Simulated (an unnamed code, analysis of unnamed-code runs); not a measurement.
## Al2O3 (R-3c): Si_Al, q = 0

How does the lattice of Al2O3 (R-3c) respond to Si_Al at charge 0, and which states lie at the filling edge? The model is a cell of 80 host atoms with 1 Al taken out and 1 Si put in.

Calculated with the unnamed code; plane-wave PAW DFT, PBE; relaxation and single points of a defect supercell.

### 1. The starting structure

The cell holds 80 atoms: 31 Al, 1 Si and 48 O. Cell: a = 10.361 Å, b = 10.361 Å, c = 10.361 Å, α = 55.3°, β = 55.3°, γ = 55.3°. It derives from Al2O3 (space group R-3c). Nearest the centre at fractional (0.426, 0.426, 0.426): Si2 at 0.00 Å, O49 at 1.87 Å, O26 at 1.87 Å, O20 at 1.87 Å, O18 at 1.99 Å, O25 at 1.99 Å, O47 at 1.99 Å, Al1 at 2.68 Å.

Coordinates:

```xyz
80
Lattice="4.8079 2.7758 8.7484 -4.8079 2.7758 8.7484 0.0000 -5.5517 8.7484" Properties=species:S:1:pos:R:3 pbc="T T T"
Al    0.0000    0.0000    8.5020
Si    0.0000    0.0000   11.1819
Al    0.0000    0.0000    1.9407
Al    0.0000    0.0000    4.6206
O     0.9320   -1.3879    5.4678
O     1.6680    0.1132    7.6549
O    -1.6680   -0.1132    5.4678
O     0.7360    1.5011    5.4678
O    -0.7360   -1.5011    7.6549
O    -0.9320    1.3879    7.6549
Al    0.0000   -2.7758   12.8762
Al    0.0000   -2.7758   15.5562
Al    0.0000   -2.7758    6.3149
Al    0.0000   -2.7758    8.9948
O     0.9320   -4.1637    9.8420
O     1.6680   -2.6626   12.0291
O    -1.6680   -2.8890    9.8420
O     0.7360   -1.2747    9.8420
O    -0.7360   -4.2769   12.0291
O    -0.9320   -1.3879   12.0291
Al   -2.4039    1.3879   12.8762
Al   -2.4039    1.3879   15.5562
Al   -2.4039    1.3879    6.3149
Al   -2.4039    1.3879    8.9948
O    -1.4719    0.0000    9.8420
O    -0.7360    1.5011   12.0291
O    -4.0719    1.2747    9.8420
O    -1.6680    2.8890    9.8420
O    -3.1399   -0.1132   12.0291
O    -3.3360    2.7758   12.0291
Al   -2.4039   -1.3879   17.2504
Al   -2.4039   -1.3879   19.9304
Al   -2.4039   -1.3879   10.6891
Al   -2.4039   -1.3879   13.3691
O    -1.4719   -2.7758   14.2162
O    -0.7360   -1.2747   16.4033
O    -4.0719   -1.5011   14.2162
O    -1.6680    0.1132   14.2162
O    -3.1399   -2.8890   16.4033
O    -3.3360    0.0000   16.4033
Al    2.4039    1.3879   12.8762
Al    2.4039    1.3879   15.5562
Al    2.4039    1.3879    6.3149
Al    2.4039    1.3879    8.9948
O     3.3360    0.0000    9.8420
O     4.0719    1.5011   12.0291
O     0.7360    1.2747    9.8420
O     3.1399    2.8890    9.8420
O     1.6680   -0.1132   12.0291
O     1.4719    2.7758   12.0291
Al    2.4039   -1.3879   17.2504
Al    2.4039   -1.3879   19.9304
Al    2.4039   -1.3879   10.6891
Al    2.4039   -1.3879   13.3691
O     3.3360   -2.7758   14.2162
O     4.0719   -1.2747   16.4033
O     0.7360   -1.5011   14.2162
O     3.1399    0.1132   14.2162
O     1.6680   -2.8890   16.4033
O     1.4719    0.0000   16.4033
Al    0.0000    2.7758   17.2504
Al    0.0000    2.7758   19.9304
Al    0.0000    2.7758   10.6891
Al    0.0000    2.7758   13.3691
O     0.9320    1.3879   14.2162
O     1.6680    2.8890   16.4033
O    -1.6680    2.6626   14.2162
O     0.7360    4.2769   14.2162
O    -0.7360    1.2747   16.4033
O    -0.9320    4.1637   16.4033
Al    0.0000    0.0000   21.6246
Al    0.0000    0.0000   24.3046
Al    0.0000    0.0000   15.0633
Al    0.0000    0.0000   17.7433
O     0.9320   -1.3879   18.5904
O     1.6680    0.1132   20.7775
O    -1.6680   -0.1132   18.5904
O     0.7360    1.5011   18.5904
O    -0.7360   -1.5011   20.7775
O    -0.9320    1.3879   20.7775
```

Known beforehand: the electronic dielectric constant, (3.29, 3.29, 3.26), and the static one, (9.66, 9.66, 11.75), from a response run on this crystal (DFPT, PBEsol) at that run's own cell.

The cell's shortest repeat is 9.6 Å.

The total moment is held at 1 μB.

### 2. Relaxing the atoms, PBE

Each atom starts 0.05 Å or so off its site in a random direction: a symmetric start keeps its symmetry, and would miss off-centre moves and Jahn–Teller distortions. Forces are taken at the zone centre alone. The electron count is odd, so at least one spin is unpaired; this run locks the moment at 1 μB.

q0_M1.relax_smeared/input.yaml

```yaml
crystal:
  lattice:
    - [2.40394176, 1.38791642, 4.3742071]
    - [-2.40394176, 1.38791642, 4.3742071]
    - [0.0, -2.77583285, 4.3742071]
  atoms:
    - { symbol: Al, position: [0.64788771, 0.64788771, 0.64788771] }
    - { symbol: Al, position: [0.85211229, 0.85211229, 0.85211229] }
    - { symbol: Al, position: [0.14788771, 0.14788771, 0.14788771] }
    - { symbol: Al, position: [0.35211229, 0.35211229, 0.35211229] }
    - { symbol: O, position: [0.44385086, 0.05614914, 0.75] }
    - { symbol: O, position: [0.94385086, 0.25, 0.55614914] }
    - { symbol: O, position: [0.05614914, 0.75, 0.44385086] }
    - { symbol: O, position: [0.75, 0.44385086, 0.05614914] }
    - { symbol: O, position: [0.25, 0.55614914, 0.94385086] }
    - { symbol: O, position: [0.55614914, 0.94385086, 0.25] }
  supercell: [2, 2, 2]
  defects: [{ substitution: { at: 1, symbol: Si } }]
basis:
  ecutwfc: 420
  xc_grid: 2
hamiltonian:
  xc: pbe
  pseudopotentials: { kind: paw, paw: { folder: soft_1 } }
kpoints:
  mp_grid: { grid: [1, 1, 1] }
magnetization:
  spin_polarized: true
  initial_magnetization: 1
  spin_locking: { lock_magnetization: hard }
scf:
  occupations: { method: fermi_dirac, width: 0.01 }
  max_iter: 100
output:
  forces: true
  charged_corrections: { epsilon: [3.29, 3.29, 3.26], static_epsilon: [9.66, 9.66, 11.75] }
relax:
  f_tol: 0.01
  max_steps: 80
  random_displacement: { amplitude: 0.05, seed: 5253 }
checkpoint:
  write: "../q0_M1.relax_smeared.run"
  compress: false
  write_wavefunctions: true
  write_every: 100000
```

The run is started by

```sh
> dft run input.yaml --threads 4 --pin off --max-ram 11304MiB --backend cpu --events-out ev --progress --plain --runs-dir out
```

Numbers of over 12 decimals in the logs are rounded to 6 here.

The program printed:

```text
[... repeated set-up lines and file paths are left out, and long positions are rounded to six places ...]
Engine: dft, aarch64-unknown-linux-gnu
Pseudopotentials: kind: paw
Pseudopotential: Al, paw, valence charge 3, recommended cutoff 420 eV (normal), soft_1/Al.paw
Pseudopotential: Si, paw, valence charge 4, recommended cutoff 420 eV (normal), soft_1/Si.paw
Pseudopotential: O, paw, valence charge 6, recommended cutoff 420 eV (normal), soft_1/O.paw
Functional definition: PBE
  parameter kappa = 0.804
  parameter beta = 0.066725
  exchange = pbe_x(kappa = kappa, mu = beta*pi^2/3)
  correlation = pbe_c(beta = beta)
Crystal: 80 atoms, lattice volume = 700.532 Å³
Basis set: ecut = 420 eV, 13721 PW (Γ), exchange–correlation on 144×144×144 points (8 copies of the dense FFT grid, shifted against one another)
Bands: 273, of which v1, the nominal top of the filled ones, is band 193 counted from 1 (192 counted from 0)
Symmetry: 1 space group operations
k-points: 1
Non-local potential: Al, projectors of the file, l = 0: 2, l = 1: 2, l = 2: 1
Non-local potential: Si, projectors of the file, l = 0: 2, l = 1: 2, l = 2: 1
Non-local potential: O, projectors of the file, l = 0: 2, l = 1: 2, l = 2: 1
PAW form: soft (Blöchl's): semilocal exchange-correlation on the pseudo side does not see the compensation charge
PAW one-centre angular grid: Al, 110 points (default); XC on 64 Gauss nodes
PAW one-centre angular grid: Si, 110 points (default); XC on 64 Gauss nodes
PAW one-centre angular grid: O, 110 points (default); XC on 64 Gauss nodes
Initial density: superposition of atomic densities (chi_scale 0.1, normalization cell, long waves kept (reshape's long-wave potential 0.05 eV rms))
Starting moments: Σ|m| = 1 μB on 80 of 80 sites
Initial wavefunctions: pseudopotential atomic-orbital guess
Functional: x = pbe(κ = 0.804, μ = 0.219515), c = pbe(β = 0.066725)
SCF iter   1: F=—  HF=-44677.203679 eV  |F-HF|=—  |Δ(HF+E_count)|=         —  Δρ=6.41e-2 (↑6.34e-2 ↓6.41e-2)  dr2=1.09e2  dr2_m=1.01e-2  M=1.000 μB ∫|m|=1.002 μB  β_m=0.30  ethr=3.10e-3  ⟨swp⟩=6.0  Hψ=2312  notcnv=0  defer=80
preconditioner: auto → Resta (q_TF=auto, 2.469 Å⁻¹)  ε∞=3.3  [insulator: Δε(μ)=1.420 eV  Ē_g=18.071 eV  σ=0.010 eV  W_gap=1.00  n_scr=174 (ndim 8)  ℏωp=27.5 eV  f_vac=0.000  D(μ)=0.00/eV (n_scr^D=0)  ε∞_Penn≈3.3]
spin=Collinear: Resta preconditioning applied to the charge; magnetization (m = ρ↑ − ρ↓) channel mixes plain (no charge-response kernel on spin).
SCF iter   2: F=—  HF=-44654.359005 eV  |F-HF|=—  |Δ(HF+E_count)|=    2.28e1  Δρ=2.99e-2 (↑2.92e-2 ↓2.99e-2)  dr2=2.55e1  dr2_m=1.58e-2  M=1.000 μB ∫|m|=1.008 μB  β_m=0.42  ethr=3.10e-3  ⟨swp⟩=2.0  Hψ=997  notcnv=0  defer=152
SCF iter   3: F=—  HF=-44648.547669 eV  |F-HF|=—  |Δ(HF+E_count)|=    5.81e0  Δρ=1.30e-2 (↑1.29e-2 ↓1.30e-2)  dr2=2.36e0  dr2_m=1.11e-2  M=1.000 μB ∫|m|=1.026 μB  β_m=0.71  ethr=3.10e-3  ⟨swp⟩=2.0  Hψ=901  notcnv=0  defer=153
SCF iter   4: F=—  HF=-44648.486171 eV  |F-HF|=—  |Δ(HF+E_count)|=   6.15e-2  Δρ=1.19e-3 (↑1.19e-3 ↓1.08e-3)  dr2=3.01e-2  dr2_m=4.22e-4  M=1.000 μB ∫|m|=1.048 μB  β_m=0.71  ethr=6.13e-4  ⟨swp⟩=3.5  Hψ=882  notcnv=0  defer=153
SCF iter   5: F=—  HF=-44648.496777 eV  |F-HF|=—  |Δ(HF+E_count)|=   1.06e-2  Δρ=4.89e-4 (↑4.89e-4 ↓4.54e-4)  dr2=4.49e-3  dr2_m=2.57e-5  M=1.000 μB ∫|m|=1.049 μB  β_m=0.74  ethr=7.81e-6  ⟨swp⟩=3.5  Hψ=815  notcnv=0  defer=153
SCF iter   6: F=—  HF=-44648.499693 eV  |F-HF|=—  |Δ(HF+E_count)|=   2.92e-3  Δρ=2.27e-4 (↑2.27e-4 ↓2.11e-4)  dr2=1.01e-3  dr2_m=3.10e-6  M=1.000 μB ∫|m|=1.049 μB  β_m=0.76  ethr=1.17e-6  ⟨swp⟩=2.0  Hψ=786  notcnv=0  defer=153
SCF iter   7: F=—  HF=-44648.500758 eV  |F-HF|=—  |Δ(HF+E_count)|=   1.07e-3  Δρ=6.40e-5 (↑5.99e-5 ↓6.40e-5)  dr2=1.07e-4  dr2_m=2.51e-7  M=1.000 μB ∫|m|=1.049 μB  β_m=0.80  ethr=2.63e-7  ⟨swp⟩=2.0  Hψ=844  notcnv=0  defer=153
SCF iter   8: F=—  HF=-44648.500828 eV  |F-HF|=—  |Δ(HF+E_count)|=   6.98e-5  Δρ=2.31e-5 (↑2.31e-5 ↓2.28e-5)  dr2=1.25e-5  dr2_m=5.30e-9  M=1.000 μB ∫|m|=1.049 μB  β_m=0.81  ethr=2.78e-8  ⟨swp⟩=2.0  Hψ=774  notcnv=0  defer=153
SCF iter   9: F=—  HF=-44648.500832 eV  |F-HF|=—  |Δ(HF+E_count)|=   3.80e-6  Δρ=1.34e-5 (↑1.34e-5 ↓1.31e-5)  dr2=3.57e-6  dr2_m=8.87e-9  M=1.000 μB ∫|m|=1.049 μB  β_m=0.71  ethr=6.49e-10  ⟨swp⟩=4.0  Hψ=1545  notcnv=0
SCF iter  10: F=-44648.500832 eV  HF=-44648.500832 eV  |F-HF|=4.91e-8  |Δ(HF+E_count)|=   3.97e-7  Δρ=1.81e-6 (↑1.80e-6 ↓1.81e-6)  dr2=5.72e-8  dr2_m=4.92e-10  M=1.000 μB ∫|m|=1.049 μB  ethr=6.49e-10  ⟨swp⟩=3.0  Hψ=1228  notcnv=0
SCF 1 converged in 10 iterations: F = -44648.500832 eV  dr2 = 5.72e-8
  greatest PAW one-centre occupation: 0.872 electrons in one spin orbital (limit 2), on the O atom at site 25 (counted from 0), in its partial waves of l = 0
relax step   1: F+E_penalty+E_count = -44648.50083174 eV  Δ(F+E_penalty+E_count) = +0.000e0 eV  max|allowed force component| = 1.829e0 eV/Å  Δτ_max = 0.0000 Å  (10 SCF iters, dr2 threshold 2.50e-6 eV, accepted)
[... the SCF cycles and remarks between the steps are left out from here to the last step ...]
relax step   2: F+E_penalty+E_count = -44649.67017403 eV  Δ(F+E_penalty+E_count) = -1.169e0 eV  max|allowed force component| = 1.210e0 eV/Å  Δτ_max = 0.0466 Å  (5 SCF iters, dr2 threshold 1.00e-4 eV, accepted)
relax step   3: F+E_penalty+E_count = -44650.06807274 eV  Δ(F+E_penalty+E_count) = -3.979e-1 eV  max|allowed force component| = 1.850e0 eV/Å  Δτ_max = 0.2000 Å  (7 SCF iters, dr2 threshold 9.15e-5 eV, accepted)
relax step   4: F+E_penalty+E_count = -44650.50518282 eV  Δ(F+E_penalty+E_count) = -4.371e-1 eV  max|allowed force component| = 7.063e-1 eV/Å  Δτ_max = 0.0768 Å  (5 SCF iters, dr2 threshold 1.00e-4 eV, accepted)
relax step   5: F+E_penalty+E_count = -44650.53374458 eV  Δ(F+E_penalty+E_count) = -2.856e-2 eV  max|allowed force component| = 6.715e-2 eV/Å  Δτ_max = 0.0520 Å  (5 SCF iters, dr2 threshold 7.27e-5 eV, accepted)
relax step   6: F+E_penalty+E_count = -44650.53537823 eV  Δ(F+E_penalty+E_count) = -1.634e-3 eV  max|allowed force component| = 1.412e-2 eV/Å  Δτ_max = 0.0046 Å  (5 SCF iters, dr2 threshold 2.82e-7 eV, accepted)
SCF iter   1: F=—  HF=-44650.534914 eV  |F-HF|=—  |Δ(HF+E_count)|=         —  Δρ=3.46e-5 (↑2.86e-5 ↓3.46e-5)  dr2=2.96e-5  dr2_m=2.77e-7  M=1.000 μB ∫|m|=1.032 μB  β_m=0.30  ethr=8.67e-8  ⟨swp⟩=4.0  Hψ=1283  notcnv=0  defer=151
SCF iter   2: F=—  HF=-44650.535434 eV  |F-HF|=—  |Δ(HF+E_count)|=   5.19e-4  Δρ=2.30e-5 (↑1.92e-5 ↓2.30e-5)  dr2=1.23e-5  dr2_m=1.88e-7  M=1.000 μB ∫|m|=1.032 μB  β_m=0.57  ethr=7.69e-9  ⟨swp⟩=1.0  Hψ=628  notcnv=0  defer=151
SCF iter   3: F=—  HF=-44650.535431 eV  |F-HF|=—  |Δ(HF+E_count)|=   3.00e-6  Δρ=4.61e-6 (↑4.61e-6 ↓4.48e-6)  dr2=4.59e-7  dr2_m=1.77e-8  M=1.000 μB ∫|m|=1.032 μB  β_m=0.61  ethr=3.19e-9  ⟨swp⟩=2.0  Hψ=699  notcnv=0  defer=151
iter 4 did not close the SCF: its close was put off for a magnetic moment that had not settled (scf_convergence_deferred on its scf_iter line)
SCF iter   4: F=-44650.535431 eV  HF=-44650.535431 eV  |F-HF|=2.26e-8  |Δ(HF+E_count)|=   2.25e-8  Δρ=1.95e-6 (↑1.95e-6 ↓1.60e-6)  dr2=7.74e-8  dr2_m=1.84e-9  M=1.000 μB ∫|m|=1.032 μB  β_m=0.73  ethr=2.60e-11  ⟨swp⟩=3.5  Hψ=1325  notcnv=0
SCF iter   5: F=-44650.535431 eV  HF=-44650.535431 eV  |F-HF|=1.11e-9  |Δ(HF+E_count)|=   3.75e-9  Δρ=4.42e-7 (↑4.42e-7 ↓4.02e-7)  dr2=2.97e-9  dr2_m=9.58e-11  M=1.000 μB ∫|m|=1.032 μB  ethr=2.01e-11  ⟨swp⟩=1.5  Hψ=1335  notcnv=0
SCF 7 converged in 5 iterations: F = -44650.535431 eV  dr2 = 2.97e-9
relax step   7: F+E_penalty+E_count = -44650.53543058 eV  Δ(F+E_penalty+E_count) = -5.235e-5 eV  max|allowed force component| = 4.025e-3 eV/Å  Δτ_max = 0.0013 Å  (5 SCF iters, accepted)
NSCF: frozen V_eff on 1 k-points
the band table was solved once a step of the walk had ended and its energy, with any forces and stress, was formed, with the checks that follow a solve (2625 applications of the Hamiltonian). They found nothing against the state; [...]
SCF converged after 5 iterations
Magnetization: 1.0000 μB (193.0000 up, 192.0000 down)
Absolute magnetization: 1.0318 μB (∫|ρ↑−ρ↓|, with the PAW one-centre terms)
Spin contamination: 0.0001 ħ² per cell (⟨S²⟩ above its minimum at these occupations)
Per-site moments (μB) at R_I (Å): [(0.00402353, 0.764729), (0.020820, 0.736979), (0.00465914, 0.772971), [... 77 left out ...]
Free energy (F): -44650.535431 eV
Harris-Foulkes:  -44650.535431 eV  (|F-HF|=1.11e-9)
Internal energy: -44650.535431 eV  (E = F + TS)
E sigma→0 (E₀):  -44650.535431 eV
Fermi energy:    13.068385 (↑ 14.104412, ↓ 10.231071) eV
--- Per-component energies (eV) ---
  E_band       = 423.568241
  E_kinetic    = 9114.929751
  E_local      = -15952.296785  (includes V_loc(G=0)·N_el)
  E_nonlocal   = 2811.484370
  E_hartree    = 6062.809706
  E_xc         = -4747.305509
  E_vxc        = -5455.362162  (∫ρ·V_xc dr)
  E_paw        = -22897.509100  (= ΣΔE_a)
  E_vpaw       = -2220.846220  (= ΣTr[D̂ρ^β])
  E_aug_tail   = 0.037852  (compensation charges beyond the density's cutoff)
  E_ewald      = -19042.685715
  E_smearing   = -0.000000  (= −TS)
  E_closure    = -0.000000  (closes the sum)
  Σ components = -44650.535431   (vs F -44650.535431, Δ=0.00e0)
--- Forces (eV/Å), atoms counted from 1 ---
  atom   1  Al     0.00003958    -0.00004724     0.00402467
  atom   2  Si    -0.00012814     0.00039203    -0.00196197
  [... 15 atoms left out ...]
  atom  18  O      0.00150949    -0.00272386    -0.00227847
  [... 1 atom left out ...]
  atom  20  O     -0.00159189    -0.00274103     0.00186554
  [... 4 atoms left out ...]
  atom  25  O     -0.00287864     0.00011064    -0.00191463
  atom  26  O     -0.00150089     0.00246825     0.00166576
  [... 6 atoms left out ...]
  atom  33  Al     0.00237168     0.00156133     0.00075863
  [... 13 atoms left out ...]
  atom  47  O      0.00153587     0.00251833    -0.00200131
  [... 1 atom left out ...]
  atom  49  O      0.00312002     0.00020433     0.00184034
  [... 13 atoms left out ...]
  atom  63  Al     0.00023490    -0.00271726     0.00070309
  [... 17 atoms left out ...]
  max |Σ_I F_I| component: 1.74e-6 eV/Å
--- Band table (eV) ---
  k-point 0 ↑: bands = ["-11.8155", "-11.1375", "-10.7208", "-10.6285", [... 265 left out ...] "20.1418", "20.1418", "20.1817", "20.2724"]
  k-point 0 ↓: bands = ["-11.7950", "-11.1188", "-10.7046", "-10.6115", [... 265 left out ...] "20.1846", "20.1846", "20.2221", "20.3151"]
--- Relaxed structure (7 steps of the walk, 7 accepted, 0 SCFs on fresh bases) ---
  F+E_penalty+E_count = -44650.53543058 eV   max|allowed force component| = 4.025e-3 eV/Å
  atoms:
    - { symbol: Al, position: [0.322190, 0.321462, 0.322765] }
    - { symbol: Si, position: [0.424540, 0.423809, 0.425121] }
    [... 15 atoms left out ...]
    - { symbol: O, position: [0.376420, 0.226834, 0.526162] }
    [... 1 atom left out ...]
    - { symbol: O, position: [0.287652, 0.466034, 0.615762] }
    [... 4 atoms left out ...]
    - { symbol: O, position: [0.227559, 0.524856, 0.376997] }
    - { symbol: O, position: [0.466764, 0.614455, 0.288229] }
    [... 6 atoms left out ...]
    - { symbol: Al, position: [0.071981, 0.574716, 0.575556] }
    [... 13 atoms left out ...]
    - { symbol: O, position: [0.525584, 0.375690, 0.228138] }
    [... 1 atom left out ...]
    - { symbol: O, position: [0.615184, 0.286922, 0.467342] }
    [... 13 atoms left out ...]
    - { symbol: Al, position: [0.575443, 0.574250, 0.072561] }
    [... 17 atoms left out ...]
```

Run time: 54 s. Hardware: 4 threads of Arm Neoverse V2, shared host; peak memory 1.4 GiB.

Step by step:

```
step  energy less that of the first step (eV)  largest force component (eV/Å)
   1                                   0.0000                          1.8290
   2                                  -1.1693                          1.2101
   3                                  -1.5672                          1.8501
   4                                  -2.0044                          0.7063
   5                                  -2.0329                          0.0671
   6                                  -2.0345                          0.0141
   7                                  -2.0346                          0.0040
```

The atoms that moved most (Å, from the sites as typed, ahead of the random displacement, the mean shift of all atoms taken out):

```
atom      dx      dy      dz  length
 O20   0.071   0.067  -0.053   0.111
 O26   0.022  -0.095  -0.053   0.111
 O49  -0.093   0.028  -0.053   0.111
 Al1   0.000   0.000  -0.052   0.052
 O18  -0.020   0.033   0.034   0.052
 O47  -0.019  -0.034   0.034   0.052
 O25   0.039   0.001   0.034   0.052
 Si2   0.000   0.000  -0.046   0.046
```

The largest force component ends at 0.0040 eV/Å, within the tolerance of 0.01 eV/Å. The energy fell by 2.03 eV, counted from the randomly displaced start.

Neighbours of Si2 at the end:

```
atom  distance (Å)
 O20         1.787
 O49         1.787
 O26         1.787
 O18         1.908
 O47         1.908
 O25         1.908
 Al1         2.686
Al53         2.829
Al33         2.829
Al63         2.829
```

(Continued in part 2 of 2.)

[Logs are printed without paths, hosts, clocks, repeated set-up lines and the standing remarks that a program may print on its own settings, such as how far it seeks lower states.]

[Hosts, paths, dates, database ids (printed as entryN), source tags and the programs' standing remarks are cut or masked in the printed files.]

[A defect's name tells the site on which it was built; relaxed atoms can leave that site.]

[For some hosts the program warned that the k-mesh of the response run may be too coarse for force constants and the static dielectric constant; such warnings are not shown here.]
